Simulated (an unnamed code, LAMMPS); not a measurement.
# How settings change the result for Li+ FSI- in diglyme and tetrahydrofuran at 350 K (144 atoms)

Aim: see how far forces, energy, pressure and gap of Li+ FSI- in diglyme and tetrahydrofuran at 350 K (144 atoms) move when the settings change, and what each change costs. A setting counts as converged where the r.m.s. difference of forces stays under 1 % of the r.m.s. force.

Calculated with the unnamed code; Kohn-Sham DFT, PBE+D3(BJ), PAW (set soft_2), plane waves.

This is a report of a sequence of runs, with most program output left out.

### Step 1. The starting structure

The cell holds 144 atoms: 38 C, 18 O, 82 H, 1 N, 2 S, 2 F and 1 Li. Cell: a = 11.565 Å, b = 11.565 Å, c = 11.565 Å, α = 90.0°, β = 90.0°, γ = 90.0°. 3 diglyme, 5 tetrahydrofuran, 1 Li+, 1 FSI- placed at random, at 1.02 g/cm³; overlaps pushed apart, then 10 ps at 550 K with Joung-Cheatham ions (J. Phys. Chem. B 112, 9020 (2008)); MMFF94 bonds, angles, torsions, charges and radii (Halgren, J. Comput. Chem. 17, 490 (1996)) in harmonic and 12-6 forms; charges of ions scaled by 0.8. Snapshot after 30 ps at 350 K and fixed volume.

Before any run, some limits are plain. The network of contacts between molecules at the start is that of the classical potential that made the cell, and needn't be the one that DFT or experiment would give. The density was typed from a rule of thumb and may lie off the real one at this temperature. Sampling is at Γ alone, for a cell whose shortest periodic width is 12 Å.

### Step 2. How the cell was made

A classical potential supplies the starting structure, since it reaches far longer times than DFT.

This step: classical MD, Joung-Cheatham ions (J. Phys. Chem. B 112, 9020 (2008)); MMFF94 bonds, angles, torsions, charges and radii (Halgren, J. Comput. Chem. 17, 490 (1996)) in harmonic and 12-6 forms; charges of ions scaled by 0.8 (LAMMPS 22 Jul 2025 - Update 4).

in.lmp reads:

```
# Li+ FSI- in diglyme and tetrahydrofuran
units real
atom_style full
boundary p p p
bond_style harmonic
angle_style harmonic
dihedral_style opls
improper_style harmonic
special_bonds lj 0 0 0.5 coul 0 0 0.75
read_data data.lmp
neigh_modify delay 0 every 1 check yes one 4000
comm_modify cutoff 12.0
timestep 0.5
thermo_style custom step time temp pe press density
thermo_modify norm yes
# push overlapping molecules apart
pair_style soft 2.6
pair_coeff * * 0.0
variable a equal ramp(1,60)
fix ad all adapt 1 pair soft a * * v_a
velocity all create 550 793565 mom yes dist gaussian
fix lim all nve/limit 0.03
fix lan all langevin 550 550 50 793566 zero yes
thermo 1000
run 3000 post no
unfix ad
pair_style lj/cut/coul/long 9.0
pair_modify mix arithmetic tail yes
pair_coeff 1 1 0.0678 3.3680   # C
pair_coeff 2 2 0.0763 3.0430   # O
pair_coeff 3 3 0.0216 2.5400   # H
pair_coeff 4 4 0.0721 3.5530   # N
pair_coeff 5 5 0.2681 3.4180   # S
pair_coeff 6 6 0.0763 3.0960   # O
# [... 20 lines left out ...]
compute msd all msd com yes
thermo 7500
fix md all nvt temp 350 350 100
run 30000 post no
print "== T350: mean square displacement over the hold $(c_msd[4]:%.2f) A^2"
unfix md
uncompute msd
write_dump all custom T350.dump id type xs ys zs modify sort id
```

Launch:

```
$ lmp -in in.lmp -log none -nocite
```

The input also reads data.lmp (atoms, bonds and types; not printed here).

### Step 3. Plane-wave single point

The first run fixes the reference, at a cutoff of 420 eV.

input.yaml reads:

```yaml
crystal:
  lattice:
    - [11.56491, 0.0, 0.0]
    - [0.0, 11.56491, 0.0]
    - [0.0, 0.0, 11.56491]
  atoms:
    - { symbol: C, position: [0.10623, 0.10176, 0.42052] }
    - { symbol: O, position: [0.12328, 0.10409, 0.29674] }
    - { symbol: C, position: [0.02652, 0.05602, 0.23418] }
    - { symbol: C, position: [0.90837, 0.10737, 0.26158] }
    - { symbol: O, position: [0.89111, 0.21952, 0.21495] }
    - { symbol: C, position: [0.96889, 0.30441, 0.25882] }
    - { symbol: C, position: [0.94552, 0.42305, 0.20976] }
    - { symbol: O, position: [0.98402, 0.43108, 0.08751] }
    - { symbol: C, position: [0.92058, 0.36364, 0.01246] }
    - { symbol: H, position: [0.05484, 0.02535, 0.43961] }
    - { symbol: H, position: [0.18906, 0.08998, 0.46066] }
    - { symbol: H, position: [0.05686, 0.17304, 0.45171] }
    - { symbol: H, position: [0.05396, 0.05919, 0.14159] }
    - { symbol: H, position: [0.02677, 0.96043, 0.25706] }
    - { symbol: H, position: [0.84349, 0.06023, 0.21682] }
    - { symbol: H, position: [0.88822, 0.11477, 0.35258] }
    - { symbol: H, position: [0.05028, 0.28414, 0.22287] }
    - { symbol: H, position: [0.9706, 0.29474, 0.3504] }
    - { symbol: H, position: [0.85479, 0.44875, 0.20574] }
    - { symbol: H, position: [0.99992, 0.47995, 0.26216] }
    - { symbol: H, position: [0.94954, 0.39088, 0.9228] }
    - { symbol: H, position: [0.95139, 0.27764, 0.01518] }
    - { symbol: H, position: [0.82604, 0.37555, 0.02931] }
    - { symbol: C, position: [0.87835, 0.46599, 0.59055] }
    - { symbol: O, position: [0.82947, 0.38549, 0.50204] }
    - { symbol: C, position: [0.7403, 0.30495, 0.54444] }
    - { symbol: C, position: [0.62719, 0.37398, 0.57952] }
    - { symbol: O, position: [0.6344, 0.41215, 0.6932] }
    - { symbol: C, position: [0.53778, 0.47756, 0.72373] }
    - { symbol: C, position: [0.4299, 0.39703, 0.75143] }
    - { symbol: O, position: [0.4493, 0.31238, 0.83367] }
    - { symbol: C, position: [0.44079, 0.36594, 0.94612] }
    [... 106 atom lines left out ...]
    - { symbol: F, position: [0.58215, 0.59865, 0.36031] }
    - { symbol: S, position: [0.85287, 0.7748, 0.43542] }
    - { symbol: O, position: [0.9745, 0.75815, 0.42661] }
    - { symbol: O, position: [0.81571, 0.88926, 0.41451] }
    - { symbol: F, position: [0.83725, 0.76051, 0.57096] }
    - { symbol: Li, position: [0.43111, 0.8364, 0.27209] }
kpoints:
  mp_grid: { grid: [1, 1, 1] }
hamiltonian:
  xc: pbe
  dispersion: d3bj
scf:
  occupations: { method: fixed }
output:
  forces: true
  stress: true
  populations: true
  dos:
    method: { smearing: { sigma: 0.15 } }
    de: 0.1
    projected: { site_lists: { C: [C], F: [F], H: [H], Li: [Li], "N": ["N"] } }
  eigenvalues: true
  write_density: true
  write_potential: true
  volumetric_format: npy
```

Launch:

```
$ dft run input.yaml --threads 4 --pin off --max-ram 8192MiB --backend cpu --events-out ev --progress --plain --runs-dir out
```

Wall time 18 s (4 threads of Arm Neoverse V2, shared host); peak memory 1.9 GiB; 67 s of CPU time.

The program notes that the exchange-correlation potential is rough where the density is thin.

Numbers from this run:

```yaml
free_energy: -25060.0473 eV
free_energy_per_atom: -174.0281 eV/atom
scf_cycles: 10
pressure: 2.965 GPa
r_m_s_force_component: 0.976 eV/Å
longest_force: 5.135 eV/Å
fermi_energy: -0.2067 eV
spacing_of_highest_filled_and_lowest_empty_level: 3.728 eV
spilling_of_the_projection: 0.0146
```

The r.m.s. force component of 0.98 eV/Å and the pressure of 3.0 GPa set the scale for the differences below.

### Step 4. Functional HSE06+D3(BJ)

HSE06 mixes in a quarter of exact exchange at short range, which counters self-interaction, at a higher cost. Besides, the parameters of the dispersion term change with the functional.

This step: Kohn-Sham DFT, HSE06+D3(BJ), PAW (set soft_2), plane waves (unnamed code).

input.yaml, the sections that differ from step 3:

```yaml
hamiltonian:
  xc: hse06
  dispersion: d3bj
output:
  forces: true
  stress: true
  populations: true
  dos:
    method: { smearing: { sigma: 0.08 } }
    de: 0.1
    projected: { site_lists: { C: [C], F: [F], H: [H], Li: [Li], "N": ["N"] } }
  eigenvalues: true
# crystal, kpoints, scf: as in step 3
```

It took 4.1 min on 4 threads; peak memory 4.4 GiB; 16 min of CPU time.

The program notes that the exchange threshold is loose for the stress and the SCF threshold is loose for the stress.

Forces differ from the reference by 252 meV/Å r.m.s., 26 % of their size; the pressure by -2.5 GPa and the gap by +1.5 eV. It took 4.1 min and 17 cycles; the reference's time can't be set against it, since the two runs asked for unlike analyses.

Numbers from this run:

```yaml
free_energy: -25060.3076 eV
free_energy_per_atom: -174.0299 eV/atom
scf_cycles: 17
pressure: 0.5049 GPa
r_m_s_force_component: 0.9901 eV/Å
longest_force: 5.317 eV/Å
fermi_energy: -1.382 eV
spacing_of_highest_filled_and_lowest_empty_level: 5.228 eV
spilling_of_the_projection: 0.01498
```

Length of the force by element and coordination:

| element | coordination | atoms | mean length of the force (eV/Å) | spread | least | most |
| --- | --- | --- | --- | --- | --- | --- |
| C | all | 38 | 2.29 | 0.880 | 0.978 | 5.32 |
| F | all | 2 | 0.856 | 0.387 | 0.469 | 1.24 |
| H | all | 82 | 1.10 | 0.548 | 0.143 | 3.48 |
| Li | all | 1 | 0.460 | 0 | 0.460 | 0.460 |
| N | all | 1 | 0.643 | 0 | 0.643 | 0.643 |
| O | all | 18 | 1.58 | 0.663 | 0.620 | 3.03 |
| O | 1 | 3 | 1.36 | 0.181 | 1.16 | 1.60 |
| O | 2 | 12 | 1.59 | 0.775 | 0.620 | 3.03 |
| O | 3 | 3 | 1.76 | 0.35 | 1.27 | 2.02 |
| S | all | 2 | 2.74 | 0.054 | 2.69 | 2.80 |

Löwdin charges by element and coordination (they lack the spilled electrons, 0.039 e an atom on average):

| element | coordination | atoms | mean charge (e) | spread | least | most |
| --- | --- | --- | --- | --- | --- | --- |
| C | all | 38 | -0.138 | 0.105 | -0.308 | -0.0212 |
| F | all | 2 | -0.425 | 0.0144 | -0.439 | -0.411 |
| H | all | 82 | 0.185 | 0.0178 | 0.142 | 0.225 |
| Li | all | 1 | 0.791 | 0 | 0.791 | 0.791 |
| N | all | 1 | -0.866 | 0 | -0.866 | -0.866 |
| O | all | 18 | -0.467 | 0.161 | -0.795 | -0.335 |
| O | 1 | 3 | -0.755 | 0.0088 | -0.768 | -0.748 |
| O | 2 | 12 | -0.410 | 0.117 | -0.795 | -0.335 |
| O | 3 | 3 | -0.402 | 0.0013 | -0.403 | -0.400 |
| S | all | 2 | 2.51 | 0.0077 | 2.50 | 2.52 |

Density of states as counts of states in windows of 1 eV (from the Fermi level), total and the larger projections:

| from (eV) | to (eV) | total | C p | H s | C s |
| --- | --- | --- | --- | --- | --- |
| -18 | -17 | 0.0 | 0.0 | 0.0 | 0.0 |
| -17 | -16 | 4.9 | 0.9 | 0.8 | 2.6 |
| -16 | -15 | 7.2 | 1.1 | 1.2 | 3.9 |
| -15 | -14 | 16.4 | 1.3 | 3.5 | 8.7 |
| -14 | -13 | 9.5 | 0.7 | 1.8 | 3.5 |
| -13 | -12 | 6.1 | 0.8 | 1.7 | 2.4 |
| -12 | -11 | 4.9 | 0.8 | 1.0 | 1.3 |
| -11 | -10 | 24.9 | 6.6 | 6.2 | 6.8 |
| -10 | -9 | 8.4 | 2.0 | 1.8 | 1.9 |
| -9 | -8 | 14.2 | 5.7 | 1.9 | 0.2 |
| -8 | -7 | 33.1 | 15.8 | 5.4 | 0.4 |
| -7 | -6 | 31.2 | 13.0 | 5.0 | 0.4 |
| -6 | -5 | 34.2 | 15.8 | 7.6 | 0.5 |
| -5 | -4 | 30.2 | 13.6 | 7.3 | 0.2 |
| -4 | -3 | 41.3 | 19.7 | 8.7 | 0.3 |
| -3 | -2 | 33.3 | 12.3 | 6.2 | 0.2 |
| -2 | -1 | 18.2 | 2.8 | 2.9 | 0.1 |
| -1 | 0 | 12.5 | 1.7 | 2.3 | 0.1 |
| 0 | 1 | 1.6 | 0.2 | 0.2 | 0.0 |
| 1 | 5 | 0.0 | 0.0 | 0.0 | 0.0 |

The curve was stored every 0.10 eV, coarse against its broadening of 0.08 eV, so these counts are rough.

With fixed occupations the program's Fermi level is the highest filled level; weight inside the gap is the broadening of levels at its edges.

Between -26 and -18 eV lie 38 more states.

Not all projections were asked for or kept, so they needn't add up to the total.

The levels nearest the highest filled one (over half full), pooled over k-points and spins:

| level less the highest filled one (eV) | occupation |
| --- | --- |
| -0.757 | 2 |
| -0.717 | 2 |
| -0.570 | 2 |
| -0.542 | 2 |
| -0.283 | 2 |
| 0 | 2 |
| 5.23 | 0 |
| 5.76 | 0 |
| 5.90 | 0 |
| 5.99 | 0 |
| 6.00 | 0 |
| 6.03 | 0 |

### Step 5. Own harder PAW set (1050 eV)

The potentials are swapped, which tests an error that a higher cutoff doesn't remove. Both sets freeze the same number of core electrons. Besides, the cutoff goes from 420 to 1050 eV.

This step: Kohn-Sham DFT, PBE+D3(BJ), PAW (dft set), plane waves (unnamed code).

input.yaml, the sections that differ from step 4:

```yaml
hamiltonian:
  xc: pbe
  dispersion: d3bj
  pseudopotentials: { kind: paw, source: dft }
output:
  forces: true
  stress: true
  populations: intrinsic
  dos:
    method: { smearing: { sigma: 0.1 } }
    de: 0.1
    projected: { site_lists: { C: [C], F: [F], H: [H], Li: [Li], "N": ["N"] } }
  eigenvalues: true
# crystal, kpoints, scf: as in step 4
```

Wall time 95 s (4 threads); peak memory 7 GiB.

Keys that differ from the reference: hamiltonian.pseudopotentials.kind = "paw" and hamiltonian.pseudopotentials.source = "dft".

Forces differ from the reference by 9.2 meV/Å r.m.s., 0.95 % of their size. It took 95 s and 14 cycles; the reference's time can't be set against it, since the two runs asked for unlike analyses.

### Step 6. Functional PBEsol+D3(BJ)

PBEsol restores the gradient expansion of exchange for slowly varying densities and usually gives shorter bonds in solids than PBE. Besides, the parameters of the dispersion term change with the functional.

This step: Kohn-Sham DFT, PBEsol+D3(BJ), PAW (set soft_2), plane waves (unnamed code).

Edit input.yaml of step 5 so:

```diff
@@ -10,5 +10,4 @@
 hamiltonian:
-  xc: pbe
+  xc: pbesol
   dispersion: d3bj
-  pseudopotentials: { kind: paw, source: dft }
 scf:
@@ -18,3 +17,3 @@
   stress: true
-  populations: intrinsic
+  populations: true
   dos:
```

Elapsed: 17 s, on 4 threads; peak memory 1.9 GiB.

Forces differ from the reference by 149 meV/Å r.m.s., 15 % of their size; the pressure by -0.60 GPa and the gap by +0.019 eV.

### Step 7. Support functions low

With localised support functions most steps grow linearly with size, though the diagonalisation grows faster unless the density matrix is cut; this run measures error and cost at this size.

This step: Kohn-Sham DFT, PBE+D3(BJ), PAW (set soft_2), localised support functions (low) (unnamed code).

Edit input.yaml of step 6 so:

```diff
@@ -10,3 +10,3 @@
 hamiltonian:
-  xc: pbesol
+  xc: pbe
   dispersion: d3bj
@@ -14,2 +14,4 @@
   occupations: { method: fixed }
+  eigensolver: { kind: { support_functions: { accuracy: low } } }
+  max_iter: 150
 output:
```

The job ended after 2.2 min (4 threads; peak memory 3.6 GiB; 8.6 min of CPU time).

The program notes that the band table was not solved further than the SCF left it and it switched symmetry off.

Keys that differ from the reference: support_functions.accuracy = "low" and scf.max_iter = 150.

Forces differ from the reference by 5.9 meV/Å r.m.s., 0.60 % of their size, within a tolerance of 1 %; the energy by -4.1 meV/atom and the pressure by -0.023 GPa. It took 2.2 min and 13 cycles; the reference's time can't be set against it, since the two runs asked for unlike analyses.

### Step 8. With crystal.symmetry.detect = false and scf.eigensolver.kind = "davidson"

Changed here: crystal.symmetry.detect = false and scf.eigensolver.kind = "davidson".

This step: Kohn-Sham DFT, PBE+D3(BJ), PAW (set soft_2), plane waves (unnamed code).

Edit input.yaml of step 7 so:

```diff
@@ -7,2 +7,3 @@
     [... the 144 atom lines of step 3 ...]
+  symmetry: { detect: false }
 kpoints:
@@ -14,4 +15,3 @@
   occupations: { method: fixed }
-  eigensolver: { kind: { support_functions: { accuracy: low } } }
-  max_iter: 150
+  eigensolver: { kind: davidson }
 output:
@@ -21,3 +21,3 @@
   dos:
-    method: { smearing: { sigma: 0.1 } }
+    method: { smearing: { sigma: 0.08 } }
     de: 0.1
```

Wall time 35 s (4 threads); peak memory 1.9 GiB; 2.1 min of CPU time.

Forces differ from the reference by 0.008 meV/Å r.m.s., 8.0e-4 % of their size, well within a tolerance of 1 %. It took 35 s and 10 cycles; the reference's time can't be set against it, since the two runs asked for unlike analyses.

### Step 9. What each setting buys

Each row is set against the plane-wave reference (Kohn-Sham DFT, PBE+D3(BJ), PAW (set soft_2), plane waves; r.m.s. force component 0.976 eV/Å). Energies are set beside the reference only for runs with its functional, potentials and electron count. Times are for 4 threads of Arm Neoverse V2, shared host. The reference's time includes grids, which some other runs skip.

| run | Δ force, r.m.s. (meV/Å) | share of r.m.s. force (%) | Δ energy (meV/atom) | Δ pressure (GPa) | Δ gap (eV) | cycles | time | host memory (GiB) |
| --- | --- | --- | --- | --- | --- | --- | --- | --- |
| reference | - | - | - | - | - | 10 | 18 s | 1.9 |
| functional HSE06+D3(BJ) | 252 | 25.8 | - | -2.46 | 1.50 | 17 | 4.1 min | 4.4 |
| own harder PAW set (1050 eV) | 9.24 | 0.947 | - | 0.0195 | 0.0021 | 14 | 95 s | 7.0 |
| functional PBEsol+D3(BJ) | 149 | 15.3 | - | -0.600 | 0.019 | 11 | 17 s | 1.9 |
| support functions low | 5.87 | 0.601 | -4.09 | -0.0234 | -8.0e-4 | 13 | 2.2 min | 3.6 |
| crystal.symmetry.detect = false and scf.eigensolver.kind = "davidson" | 0.008 | 8.0e-4 | - | 0 | 0 | 10 | 35 s | 1.9 |

[end of part 1 of 2]

[Logs are printed without paths, hosts, clocks, repeated set-up lines and the standing remarks that a program may print on its own settings, such as how far it seeks lower states.]

[Hosts, paths, dates, database ids (printed as entryN), source tags and the programs' standing remarks are cut or masked in the printed files.]

[The MMFF94 radii named for the starting cell were scaled by 0.96; in molecules described by MMFF94, hydrogen bound to N, O or S took a small fixed 12-6 site in their place.]
